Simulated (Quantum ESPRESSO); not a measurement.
# SiC (Moissanite 3C): phonons by level of theory, part 5 of 6

Aim: how far do the phonons of SiC (Moissanite 3C) hang on the functional and the potentials?

Quantum ESPRESSO 7.5; DFT LDA, scalar-relativistic, plane waves, PseudoDojo norm-conserving pseudopotentials.

So far, mean static dielectric tensor (ions relaxed, fixed cell): step 6 (modes with the sum rule) 10.2; step 11 (PBE PseudoDojo norm-conserving, cell volume +3.8 %) 10.3; step 17 (PBE D3(BJ) GBRV ultrasoft, cell volume +1.5 %, cutoff 45 Ry) 10.3.

**21. Zone-centre response, Wu-Cohen GGA, GBRV ultrasoft**

Level of this step: DFT Wu-Cohen GGA, scalar-relativistic, plane waves, GBRV ultrasoft pseudopotentials (Quantum ESPRESSO).

It starts from a fresh copy of the ground state of step 20.

ph.in reads:

```
phonons
 &inputph
    prefix='x',
    outdir='./tmp',
    fildyn='g.dyn',
    tr2_ph=1.0d-18,
    epsil=.true.,
 /
0.000000000000 0.000000000000 0.000000000000
```

The run is started by

```console
$ OMP_NUM_THREADS=1 mpirun -n 4 ph.x -nk 4 -in ph.in > ph.out
```

The log of the run:

```text
[banners, grids, parts of the stress and lines that vanish by symmetry left out]
[banner, memory and clock lines left out]
Program PHONON v.7.5

[...]
Exchange-correlation= WC
                           (   1   4  11   4   0   0   0)
[...]
kinetic-energy cut-off    =      45.0000  Ry
     charge density cut-off    =     270.0000  Ry
     convergence threshold     =      1.0E-18
[...]
Exchange-correlation= WC
                           (   1   4  11   4   0   0   0)
[...]
q = (   0.0000000   0.0000000   0.0000000 )
     25 Sym.Ops. (with q -> -q+G )
     G cutoff =  232.6919  (  10489 G-vectors)     FFT grid: ( 32, 32, 32)
     G cutoff =  155.1279  (   5769 G-vectors)  smooth grid: ( 25, 25, 25)
     number of k points=    72
[...]
Mode symmetry, T_d (-43m)  point group:
[...]
Dielectric constant
[...]
End of electric fields calculation
          Dielectric constant in cartesian axis
[...]
Ey  (       -0.00000        2.71459       -0.00000 )
      Ez  (       -0.00000       -0.00000        2.71459 )
           atom    2  C     Mean Z*:       -2.71702
      Ex  (       -2.71702       -0.00000        0.00000 )
      Ey  (       -0.00000       -2.71702       -0.00000 )
      Ez  (        0.00000       -0.00000       -2.71702 )
          Effective charges Sum: Mean:       -0.00242
[...]
Effective charges (d Force / dE) in cartesian axis with asr applied:
           atom    1  Si    Mean Z*:        2.71580
[...]
atom    2  C     Mean Z*:       -2.71580
[...]
q = (    0.000000000   0.000000000   0.000000000 )
[...]
freq (    1) =       0.043670 [THz] =       1.456660 [cm-1]
     freq (    2) =       0.043670 [THz] =       1.456660 [cm-1]
     freq (    3) =       0.043670 [THz] =       1.456660 [cm-1]
     freq (    4) =      23.521244 [THz] =     784.584251 [cm-1]
     freq (    5) =      23.521244 [THz] =     784.584251 [cm-1]
     freq (    6) =      23.521244 [THz] =     784.584251 [cm-1]
[...]
Mode symmetry, T_d (-43m)  point group:
     freq (   1-   3) =          1.5  [cm-1]   --> T_2  G_15 P_4   I+R
     freq (   4-   6) =        784.6  [cm-1]   --> T_2  G_15 P_4   I+R
```

It took 23 s on 4 MPI ranks of Arm Neoverse V1, shared host.

Read from the output:

| Item | Value |
| --- | --- |
| miss of the charge sum rule | 0.002430 e |
| largest acoustic frequency at the zone centre before the sum rule | 1.46 cm⁻¹ |
| highest optical zone-centre mode (no LO-TO term) | 784.6 cm⁻¹ |
| lowest optical zone-centre mode | 784.6 cm⁻¹ |
| mean high-frequency dielectric constant | 7.071 |
| largest Born charge in size (third of the trace) | 2.717 e |

Born charge (rows field, columns displacement), before the sum rule (e), principal values of the symmetric part by kind of site:

| atom | atoms with these values | low | middle | high | mean |
| --- | --- | --- | --- | --- | --- |
| Si1 | 1 | 2.71 | 2.71 | 2.71 | 2.71 |
| C2 | 1 | -2.72 | -2.72 | -2.72 | -2.72 |

In full for Si1:

```
2.71 0.00 0.00
0.00 2.71 0.00
0.00 0.00 2.71
```

The acoustic modes at Γ come out as far as 1.5 cm⁻¹ from zero, where they should vanish, a small numerical error; the Born charges miss their sum rule by 0.0024 e, which is good.

**22. Zone-centre analysis, Wu-Cohen GGA, GBRV ultrasoft**

dynmat.in reads:

```
 &input
    fildyn='g.dyn',
    asr='simple',
    fileig='dynmat.eig',
    lperm=.true.,
 /
```

The run is started by

```console
$ dynmat.x -in dynmat.in > dynmat.out
```

The log of the run:

```text
[banners, grids, parts of the stress and lines that vanish by symmetry left out]
[banner, memory and clock lines left out]
Program DYNMAT v.7.5

     Reading Dynamical Matrix from file g.dyn
     ...Force constants read
     ...epsilon and Z* read
     A direction for q was not specified:TO-LO splitting will be absent

     Polarizability (A^3 units)
     multiply by 0.330739 for Clausius-Mossotti correction
        10.045588   -0.000000   -0.000000
        -0.000000   10.045588    0.000000
[...]
IR activities are in (D/A)^2/amu units

# mode   [cm-1]    [THz]      IR
    1     -0.00   -0.0000    0.0000
    2     -0.00   -0.0000    0.0000
    3      0.00    0.0000    0.0000
    4    784.58   23.5210   20.2261
    5    784.58   23.5210   20.2261
    6    784.58   23.5210   20.2261

Electronic dielectric permittivity tensor (relative, adimensional)
[...]
... with zone-center polar mode contributions
[...]
-0.000000   10.440685    0.000000
         0.000000    0.000000   10.440685
```

Run time: 0.45 s. Hardware: 1 thread.

Numbers from this step:

* mean static dielectric constant: 10.44

Unit eigenvectors of the mass-weighted matrix after the sum rule; no LO-TO term. The modes at Γ (shares of kinetic energy by element, %):

| mode | frequency (cm⁻¹) | symmetry | Si % | C % |
| --- | --- | --- | --- | --- |
| 1 | 0.0 | acoustic | 70 | 30 |
| 2 | 0.0 | acoustic | 70 | 30 |
| 3 | 0.0 | acoustic | 70 | 30 |
| 4 | 784.6 | T2 | 30 | 70 |
| 5 | 784.6 | T2 | 30 | 70 |
| 6 | 784.6 | T2 | 30 | 70 |

With Wu-Cohen GGA and GBRV ultrasoft the highest optical mode lies at 785 cm⁻¹, -1.7 % from the first level, in a cell 2.8 % larger.

**23. Check by a frozen phonon, Wu-Cohen GGA, GBRV ultrasoft**

The atoms are moved along one mode, by 0.015 Å at most in any Cartesian component, and the restoring forces give its frequency without the response code: a check of the response kernel of this functional.

frozen.in reads:

```
 &control
    calculation='scf',
    prefix='x',
    outdir='./tmp',
    pseudo_dir='./pseudo',
    tprnfor=.true.,
 /
 &system
    ibrav=0,
    nat=2,
    ntyp=2,
    ecutwfc=45.0,
    ecutrho=270.0,
    input_dft='wc',
    occupations='fixed',
    nbnd=6,
 /
 &electrons
    conv_thr=1.0d-11,
    mixing_beta=0.7,
    electron_maxstep=100,
 /
ATOMIC_SPECIES
 Si     28.0850  Si.upf
 C      12.0110  C.upf
CELL_PARAMETERS angstrom
    -2.182603063    0.000000000    2.182603063
     0.000000000    2.182603063    2.182603063
    -2.182603063    2.182603063    0.000000000
ATOMIC_POSITIONS crystal
 Si     0.002251443  -0.002251443   0.000687628
 C      0.244735620   0.255264380   0.248391853
K_POINTS automatic
 12 12 12 0 0 0
```

The run is started by

```console
$ OMP_NUM_THREADS=1 mpirun -n 4 pw.x -nk 4 -in frozen.in > frozen.out
```

The log of the run:

```text
[banners, grids, parts of the stress and lines that vanish by symmetry left out]
[banner, memory and clock lines left out]
Program PWSCF v.7.5

[...]
Exchange-correlation= WC
                           (   1   4  11   4   0   0   0)
[...]
kinetic-energy cutoff     =      45.0000  Ry
     charge density cutoff     =     270.0000  Ry
     scf convergence threshold =      1.0E-11
[...]
Exchange-correlation= WC
                           (   1   4  11   4   0   0   0)
[...]
number of k points=   868
[...]
c_bands:  1 eigenvalues not converged
     c_bands:  1 eigenvalues not converged
     c_bands:  1 eigenvalues not converged
[...]
End of self-consistent calculation
[...]
highest occupied, lowest unoccupied level (ev):     9.4691   10.6152
!    total energy              =     -21.08774908 Ry
[...]
convergence has been achieved in  10 iterations
[...]
atom    1 type  1   force =     0.01585866    0.00844868    0.00065347
     atom    2 type  2   force =    -0.01585866   -0.00844868   -0.00065347
     Total force =     0.025428     Total SCF correction =     0.000000

     XML data file, charge density, pseudopotentials, collected wavefunctions
```

The job ended after 16 s (4 MPI ranks).

This step gave:

```
gap on the k-mesh              : 1.146 eV
frequency from the forces      : 784.6 cm⁻¹
frequency from linear response : 784.6 cm⁻¹
```

The forces give 784.6 cm⁻¹ against 784.6 cm⁻¹ from linear response after the sum rule.

**24. Relaxing the cell and atoms, vdW-DF-cx, GBRV ultrasoft**

The potential files stay those of the level before; they were made for another functional, which input_dft overrides.

This step: DFT vdW-DF-cx, scalar-relativistic, plane waves, GBRV ultrasoft pseudopotentials (Quantum ESPRESSO 7.5).

relax.in reads:

```
 &control
    calculation='vc-relax',
    prefix='x',
    outdir='./tmp',
    pseudo_dir='./pseudo',
    tprnfor=.true.,
    tstress=.true.,
    forc_conv_thr=2.0d-05,
    etot_conv_thr=1.0d-07,
    nstep=40,
 /
 &system
    ibrav=0,
    nat=2,
    ntyp=2,
    ecutwfc=54,
    ecutrho=324.0,
    input_dft='vdw-df-cx',
    occupations='fixed',
    nbnd=6,
 /
 &electrons
    conv_thr=1.0d-11,
    mixing_beta=0.7,
    electron_maxstep=100,
 /
 &ions
 /
 &cell
    press_conv_thr=0.2,
 /
ATOMIC_SPECIES
 Si     28.0850  Si.upf
 C      12.0110  C.upf
CELL_PARAMETERS angstrom
    -2.162789554    0.000000000    2.162789554
     0.000000000    2.162789554    2.162789554
    -2.162789554    2.162789554    0.000000000
ATOMIC_POSITIONS crystal
 Si     0.000000000   0.000000000   0.000000000
 C      0.250000000   0.250000000   0.250000000
K_POINTS automatic
 12 12 12 0 0 0
```

The run is started by

```console
$ OMP_NUM_THREADS=1 mpirun -n 4 pw.x -nk 4 -in relax.in > relax.out
```

The log of the run:

```text
[banners, grids, parts of the stress and lines that vanish by symmetry left out]
[banner, memory and clock lines left out]
Program PWSCF v.7.5

[...]
Exchange-correlation= VDW-DF-CX
                           (   1   4  27   0   1   0   0)
[...]
kinetic-energy cutoff     =      54.0000  Ry
     charge density cutoff     =     324.0000  Ry
     scf convergence threshold =      1.0E-11
[...]
energy convergence thresh.=      1.0E-07
     force convergence thresh. =      2.0E-05
     press convergence thresh. =      2.0E-01
     Exchange-correlation= VDW-DF-CX
                           (   1   4  27   0   1   0   0)
[...]
24 Sym. Ops. (no inversion) found
[...]
number of k points=    72
[...]
End of self-consistent calculation
[...]
highest occupied, lowest unoccupied level (ev):     9.7129   11.0183
[...]
scf convergence threshold =      1.0E-13
[...]
press convergence thresh. =      2.0E-01
     Exchange-correlation= VDW-DF-CX
                           (   1   4  27   0   1   0   0)
[...]
24 Sym. Ops. (no inversion) found
[...]
number of k points=    72
[...]
c_bands:  1 eigenvalues not converged
     c_bands:  1 eigenvalues not converged
     c_bands:  1 eigenvalues not converged
[...]
End of self-consistent calculation
[...]
highest occupied, lowest unoccupied level (ev):     9.3520   10.6822
!    total energy              =     -21.12485101 Ry
[...]
convergence has been achieved in  12 iterations
[...]
atom    1 type  1   force =    -0.00000000   -0.00000000    0.00000000
     atom    2 type  2   force =     0.00000000    0.00000000   -0.00000000
     Total force =     0.000000     Total SCF correction =     0.000000
[...]
total   stress  (Ry/bohr**3)                   (kbar)     P=        0.03
[...]
XML data file, charge density, pseudopotentials, collected wavefunctions
```

Elapsed: 34 s, on 4 MPI ranks.

Step by step:

| step | energy less that of the first step (eV) | largest force (eV/Å) | pressure (GPa) | volume (Å³) |
| --- | --- | --- | --- | --- |
| 1 | 0.0000 | 0.0000 | 6.60 | 20.23 |
| 2 | -0.0115 | 0.0000 | -1.04 | 20.92 |
| 3 | -0.0118 | 0.0000 | -0.04 | 20.83 |
| 4 | -0.0118 | 0.0000 | 0.00 | 20.82 |
| 5 | -0.0118 | 0.0000 | 0.00 | 20.82 |

| conventional cell, symmetrised | before | after | change |
| --- | --- | --- | --- |
| a (Å) | 4.326 | 4.367 | +1.0 % |
| b (Å) | 4.326 | 4.367 | +1.0 % |
| c (Å) | 4.326 | 4.367 | +1.0 % |
| volume (Å³/atom) | 10.12 | 10.41 | +2.9 % |

The relaxed structure:

```xyz
2
Lattice="-2.1835 0.0000 2.1835 0.0000 2.1835 2.1835 -2.1835 2.1835 0.0000" Properties=species:S:1:pos:R:3 pbc="T T T"
Si    0.0000    0.0000    0.0000
C    -1.0918    1.0918    1.0918
```

Read from the output:

```
volume per atom   : 10.41 Å³
pressure          : 0.003000 GPa
gap on the k-mesh : 1.330 eV
```

The volume changes by +2.9 % from the cell with which this run began.

**25. Ground state, vdW-DF-cx, GBRV ultrasoft**

scf.in reads:

```
 &control
    calculation='scf',
    prefix='x',
    outdir='./tmp',
    pseudo_dir='./pseudo',
    tprnfor=.true.,
    tstress=.true.,
 /
 &system
    ibrav=0,
    nat=2,
    ntyp=2,
    ecutwfc=45.0,
    ecutrho=270.0,
    input_dft='vdw-df-cx',
    occupations='fixed',
    nbnd=6,
 /
 &electrons
    conv_thr=1.0d-12,
    mixing_beta=0.7,
    electron_maxstep=100,
 /
ATOMIC_SPECIES
 Si     28.0850  Si.upf
 C      12.0110  C.upf
CELL_PARAMETERS angstrom
    -2.183524856    0.000000000    2.183524856
     0.000000000    2.183524856    2.183524856
    -2.183524856    2.183524856    0.000000000
ATOMIC_POSITIONS crystal
 Si     0.000000000   0.000000000   0.000000000
 C      0.250000000   0.250000000   0.250000000
K_POINTS automatic
 12 12 12 0 0 0
```

The run is started by

```console
$ OMP_NUM_THREADS=1 mpirun -n 4 pw.x -nk 4 -in scf.in > scf.out
```

The log of the run:

```text
[banners, grids, parts of the stress and lines that vanish by symmetry left out]
[banner, memory and clock lines left out]
Program PWSCF v.7.5

[...]
Exchange-correlation= VDW-DF-CX
                           (   1   4  27   0   1   0   0)
[...]
kinetic-energy cutoff     =      45.0000  Ry
     charge density cutoff     =     270.0000  Ry
     scf convergence threshold =      1.0E-12
[...]
Exchange-correlation= VDW-DF-CX
                           (   1   4  27   0   1   0   0)
[...]
24 Sym. Ops. (no inversion) found
[...]
number of k points=    72
[...]
End of self-consistent calculation
[...]
highest occupied, lowest unoccupied level (ev):     9.3522   10.6822
!    total energy              =     -21.12473815 Ry
[...]
convergence has been achieved in  12 iterations
[...]
atom    1 type  1   force =    -0.00000000   -0.00000000    0.00000000
     atom    2 type  2   force =     0.00000000   -0.00000000    0.00000000
     Total force =     0.000000     Total SCF correction =     0.000000
[...]
total   stress  (Ry/bohr**3)                   (kbar)     P=       -0.92
[...]
XML data file, charge density, pseudopotentials, collected wavefunctions
```

Elapsed: 18 s, on 4 MPI ranks; 72 s of CPU time.

Numbers from this step:

```yaml
pressure: -0.09200 GPa
gap_on_the_k_mesh: 1.33 eV
```

**26. Linear response at Γ, vdW-DF-cx, GBRV ultrasoft**

It starts from a fresh copy of the ground state of step 25.

ph.in is that of step 21.

The run is started by

```console
$ OMP_NUM_THREADS=1 mpirun -n 4 ph.x -nk 4 -in ph.in > ph.out
```

The log of the run:

```text
[banners, grids, parts of the stress and lines that vanish by symmetry left out]
[banner, memory and clock lines left out]
Program PHONON v.7.5

[...]
Exchange-correlation= VDW-DF-CX
                           (   1   4  27   0   1   0   0)
[...]
kinetic-energy cut-off    =      45.0000  Ry
     charge density cut-off    =     270.0000  Ry
     convergence threshold     =      1.0E-18
[...]
Exchange-correlation= VDW-DF-CX
                           (   1   4  27   0   1   0   0)
[...]
q = (   0.0000000   0.0000000   0.0000000 )
     25 Sym.Ops. (with q -> -q+G )
     G cutoff =  232.8885  (  10489 G-vectors)     FFT grid: ( 32, 32, 32)
     G cutoff =  155.2590  (   5769 G-vectors)  smooth grid: ( 25, 25, 25)
     number of k points=    72
[...]
Mode symmetry, T_d (-43m)  point group:
[...]
Dielectric constant
[...]
End of electric fields calculation
          Dielectric constant in cartesian axis
[...]
Ey  (        0.00000        2.70893        0.00000 )
      Ez  (        0.00000        0.00000        2.70893 )
           atom    2  C     Mean Z*:       -2.71124
      Ex  (       -2.71124       -0.00000        0.00000 )
      Ey  (       -0.00000       -2.71124       -0.00000 )
      Ez  (        0.00000       -0.00000       -2.71124 )
          Effective charges Sum: Mean:       -0.00230
[...]
Effective charges (d Force / dE) in cartesian axis with asr applied:
           atom    1  Si    Mean Z*:        2.71008
[...]
atom    2  C     Mean Z*:       -2.71008
[...]
q = (    0.000000000   0.000000000   0.000000000 )
[...]
freq (    1) =       0.713818 [THz] =      23.810409 [cm-1]
     freq (    2) =       0.713818 [THz] =      23.810409 [cm-1]
     freq (    3) =       0.713818 [THz] =      23.810409 [cm-1]
     freq (    4) =      23.533580 [THz] =     784.995717 [cm-1]
     freq (    5) =      23.533580 [THz] =     784.995717 [cm-1]
     freq (    6) =      23.533580 [THz] =     784.995717 [cm-1]
[...]
Mode symmetry, T_d (-43m)  point group:
     freq (   1-   3) =         23.8  [cm-1]   --> T_2  G_15 P_4   I+R
     freq (   4-   6) =        785.0  [cm-1]   --> T_2  G_15 P_4   I+R
```

It took 55 s on 4 MPI ranks; 3.7 min of CPU time.

Numbers from this step:

| Item | Value |
| --- | --- |
| miss of the charge sum rule | 0.002310 e |
| largest acoustic frequency at the zone centre before the sum rule | 23.81 cm⁻¹ |
| highest optical zone-centre mode (no LO-TO term) | 785 cm⁻¹ |
| lowest optical zone-centre mode | 785 cm⁻¹ |
| mean high-frequency dielectric constant | 7.02 |
| largest Born charge in size (third of the trace) | 2.711 e |

Born charge (rows field, columns displacement), before the sum rule (e), principal values of the symmetric part by kind of site:

| atom | atoms with these values | low | middle | high | mean |
| --- | --- | --- | --- | --- | --- |
| Si1 | 1 | 2.71 | 2.71 | 2.71 | 2.71 |
| C2 | 1 | -2.71 | -2.71 | -2.71 | -2.71 |

In full for Si1:

```
2.71 0.00 0.00
0.00 2.71 0.00
0.00 0.00 2.71
```

The acoustic modes at Γ come out as far as 23.8 cm⁻¹ from zero, where they should vanish, a sizeable error of basis and grid or of the response kernel of this functional; the Born charges miss their sum rule by 0.0023 e, which is good.

**27. Zone-centre analysis, vdW-DF-cx, GBRV ultrasoft**

dynmat.in is that of step 22.

The run is started by

```console
$ dynmat.x -in dynmat.in > dynmat.out
```

The log of the run:

```text
[banners, grids, parts of the stress and lines that vanish by symmetry left out]
[banner, memory and clock lines left out]
Program DYNMAT v.7.5

     Reading Dynamical Matrix from file g.dyn
     ...Force constants read
     ...epsilon and Z* read
     A direction for q was not specified:TO-LO splitting will be absent

     Polarizability (A^3 units)
     multiply by 0.332593 for Clausius-Mossotti correction
         9.974567   -0.000000   -0.000000
        -0.000000    9.974567    0.000000
[...]
IR activities are in (D/A)^2/amu units

# mode   [cm-1]    [THz]      IR
    1      0.00    0.0000    0.0000
    2      0.00    0.0000    0.0000
    3      0.00    0.0000    0.0000
    4    784.66   23.5235   20.1410
    5    784.66   23.5235   20.1410
    6    784.66   23.5235   20.1410

Electronic dielectric permittivity tensor (relative, adimensional)
[...]
... with zone-center polar mode contributions
[...]
0.000000   10.370992    0.000000
         0.000000    0.000000   10.370992
```

Run time: 0.45 s. Hardware: 1 thread.

Read from the output:

| Item | Value |
| --- | --- |
| highest optical zone-centre mode (no LO-TO term) | 784.7 cm⁻¹ |
| lowest optical zone-centre mode | 784.7 cm⁻¹ |
| mean static dielectric constant | 10.37 |

Unit eigenvectors of the mass-weighted matrix after the sum rule; no LO-TO term. Modes at Γ, with each element's share of the kinetic energy:

| mode | frequency (cm⁻¹) | symmetry | Si % | C % |
| --- | --- | --- | --- | --- |
| 1 | 0.0 | acoustic | 70 | 30 |
| 2 | 0.0 | acoustic | 70 | 30 |
| 3 | 0.0 | acoustic | 70 | 30 |
| 4 | 784.7 | T2 | 30 | 70 |
| 5 | 784.7 | T2 | 30 | 70 |
| 6 | 784.7 | T2 | 30 | 70 |

With vdW-DF-cx and GBRV ultrasoft the highest optical mode lies at 785 cm⁻¹, -1.7 % from the first level, in a cell 2.9 % larger.

[end of part 5 of 6]

[Host names and launcher messages were left out of these logs when they were recorded.]

[Logs are printed without paths, hosts, clocks, repeated set-up lines and the standing remarks that a program may print on its own settings, such as how far it seeks lower states.]

[Hosts, paths, dates, database ids (printed as entryN), source tags and the programs' standing remarks are cut or masked in the printed files.]
